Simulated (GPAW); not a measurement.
Consider TiZnO3 (R-3).

```xyz
10
Lattice="2.5646 1.4807 4.6946 -2.5646 1.4807 4.6946 0.0000 -2.9613 4.6946" Properties=species:S:1:pos:R:3 pbc="T T T"
Zn    0.0000    0.0000    5.0797
Zn    0.0000    0.0000    9.0042
Ti    0.0000    0.0000    2.0506
Ti    0.0000    0.0000   12.0332
O     0.8712    1.6469    5.9327
O     0.9906   -1.5779    5.9327
O    -1.8618   -0.0690    5.9327
O    -0.9906    1.5779    8.1511
O    -0.8712   -1.6469    8.1511
O     1.8618    0.0690    8.1511
```

Absorber: atom 3, with 3 O at 1.89 Å and 3 O at 2.11 Å (distorted octahedral, site symmetry 3). Method: GPAW, LDA, full core hole (charged cell), 30-atom cell with 5.6 Å between holes, 4×3×3 k points, dipole transitions, Gaussian full width 0.94 eV up to 4 eV, rising linearly to 3.5 eV at 25 eV.

What does the Ti K edge look like?

Main maxima up to 30 eV above the zero (height): 0.1 eV (0.11), 2.2 eV (0.50), 5.9 eV (0.23), 14.0 eV (2.17) and 19.5 eV (2.77). A K edge sees empty p states. The weak features of the first eV are p character mixed into the empty d bands; the main 4p edge lies above them. The total-energy difference plus the lowest empty eigenvalue puts the zero at 4971.38 eV. One term is added: -22.68 eV, since the hole is spin-paired here and a spin-polarised one costs that much less in the free atom (computed apart). The photon energy is then 4948.70 eV. The tabulated edge of the element is 4966 eV. The functional and the charged cell's background leave an error in such absolute values: in the free atom LDA prices this hole 13.2 eV below PBE (computed apart), and PBE is itself good to a few eV.

The Ti K spectrum (energy from the lowest empty level; intensity scaled to a mean of 1 over the first 20 eV; polarised curves are means over the symmetry-equivalent atoms):

| E (eV) | isotropic | ε ⊥ c | ε ∥ c |
| --- | --- | --- | --- |
| -2.0 | 0.00 | 0.00 | 0.00 |
| -1.5 | 0.00 | 0.00 | 0.00 |
| -1.0 | 0.00 | 0.00 | 0.01 |
| -0.5 | 0.04 | 0.02 | 0.07 |
| 0.0 | 0.11 | 0.07 | 0.20 |
| 0.5 | 0.07 | 0.04 | 0.11 |
| 1.0 | 0.04 | 0.05 | 0.02 |
| 1.5 | 0.21 | 0.31 | 0.02 |
| 2.0 | 0.47 | 0.67 | 0.05 |
| 2.5 | 0.43 | 0.62 | 0.05 |
| 3.0 | 0.17 | 0.24 | 0.03 |
| 3.5 | 0.08 | 0.08 | 0.08 |
| 4.0 | 0.16 | 0.14 | 0.19 |
| 4.5 | 0.17 | 0.16 | 0.18 |
| 5.0 | 0.14 | 0.16 | 0.11 |
| 5.5 | 0.19 | 0.24 | 0.10 |
| 6.0 | 0.23 | 0.28 | 0.12 |
| 6.5 | 0.15 | 0.19 | 0.09 |
| 7.0 | 0.12 | 0.13 | 0.09 |
| 7.5 | 0.20 | 0.20 | 0.20 |
| 8.0 | 0.33 | 0.30 | 0.40 |
| 8.5 | 0.43 | 0.35 | 0.59 |
| 9.0 | 0.50 | 0.38 | 0.75 |
| 9.5 | 0.54 | 0.38 | 0.84 |
| 10.0 | 0.54 | 0.37 | 0.88 |
| 10.5 | 0.56 | 0.39 | 0.88 |
| 11.0 | 0.63 | 0.49 | 0.91 |
| 11.5 | 0.78 | 0.67 | 0.99 |
| 12.0 | 1.04 | 0.97 | 1.17 |
| 12.5 | 1.42 | 1.38 | 1.51 |
| 13.0 | 1.82 | 1.75 | 1.96 |
| 13.5 | 2.09 | 1.94 | 2.39 |
| 14.0 | 2.17 | 1.91 | 2.70 |
| 14.5 | 2.09 | 1.72 | 2.85 |
| 15.0 | 1.94 | 1.49 | 2.84 |
| 15.5 | 1.78 | 1.30 | 2.73 |
| 16.0 | 1.68 | 1.21 | 2.61 |
| 16.5 | 1.67 | 1.25 | 2.53 |
| 17.0 | 1.77 | 1.42 | 2.47 |
| 17.5 | 1.95 | 1.73 | 2.40 |
| 18.0 | 2.20 | 2.16 | 2.29 |
| 18.5 | 2.47 | 2.64 | 2.15 |
| 19.0 | 2.69 | 3.03 | 1.99 |
| 19.5 | 2.77 | 3.23 | 1.84 |
| 20.0 | 2.68 | 3.16 | 1.70 |
| 20.5 | 2.45 | 2.89 | 1.58 |
| 21.0 | 2.16 | 2.51 | 1.46 |
| 21.5 | 1.89 | 2.14 | 1.38 |
| 22.0 | 1.67 | 1.85 | 1.33 |
| 22.5 | 1.53 | 1.64 | 1.30 |
| 23.0 | 1.42 | 1.48 | 1.30 |
| 23.5 | 1.34 | 1.36 | 1.30 |
| 24.0 | 1.27 | 1.25 | 1.30 |
| 24.5 | 1.21 | 1.16 | 1.30 |
| 25.0 | 1.15 | 1.08 | 1.29 |
| 25.5 | 1.11 | 1.02 | 1.28 |
| 26.0 | 1.08 | 0.98 | 1.27 |
| 26.5 | 1.07 | 0.96 | 1.28 |
| 27.0 | 1.08 | 0.97 | 1.30 |
| 27.5 | 1.10 | 0.99 | 1.32 |
| 28.0 | 1.14 | 1.04 | 1.34 |
| 28.5 | 1.18 | 1.10 | 1.34 |
| 29.0 | 1.23 | 1.18 | 1.32 |
| 29.5 | 1.27 | 1.27 | 1.27 |
| 30.0 | 1.32 | 1.37 | 1.21 |
| 30.5 | 1.35 | 1.46 | 1.14 |
| 31.0 | 1.39 | 1.55 | 1.07 |
| 31.5 | 1.41 | 1.61 | 1.01 |
| 32.0 | 1.43 | 1.65 | 0.98 |

Quadrupole 1s→3d transitions, which feed the pre-edge, are not in the dipole spectrum. The holes are only 5.6 Å apart, so the shape is probably not converged with cell size; no larger cell was run here. The mesh is coarse (0.31 Å⁻¹ between points), so small maxima may be mesh ripples. Lifetime broadening is put in by hand, and intensities beyond about 20 eV depend on it and on the partial waves. The structure is a computed Materials Project entry and may be a hypothetical form.

What the underlying runs cost (GPAW, LDA, TiZnO3, cutoff 500 eV), all on 4 MPI ranks of Arm Neoverse V2, shared host:

| run | atoms | k-mesh | spectrum's k-mesh | empty bands | core hole | wall time |
| --- | --- | --- | --- | --- | --- | --- |
| SCF | 10 | 6×6×6 | – | – | – | 2 min |
| core-level spectrum | 30 | 4×3×3 | 4×3×3 | 223 | FCH | 16 min |

[Banner, clock and machine lines of the logs are left out without a mark of their own.]

[Logs are printed without paths, hosts, clocks, repeated set-up lines and the standing remarks that a program may print on its own settings, such as how far it seeks lower states.]

[Hosts, paths, dates, database ids (printed as entryN), source tags and the programs' standing remarks are cut or masked in the printed files.]

[Lists of maxima count a maximum above −3 eV only where it reaches 4 % of the highest in the window and stands out from its surroundings by 2 % of it (1.5 % where it reaches 55 %); shoulders and weaker maxima are passed over, and of the rest the first, up to two pre-edge ones and the few strongest are named.]
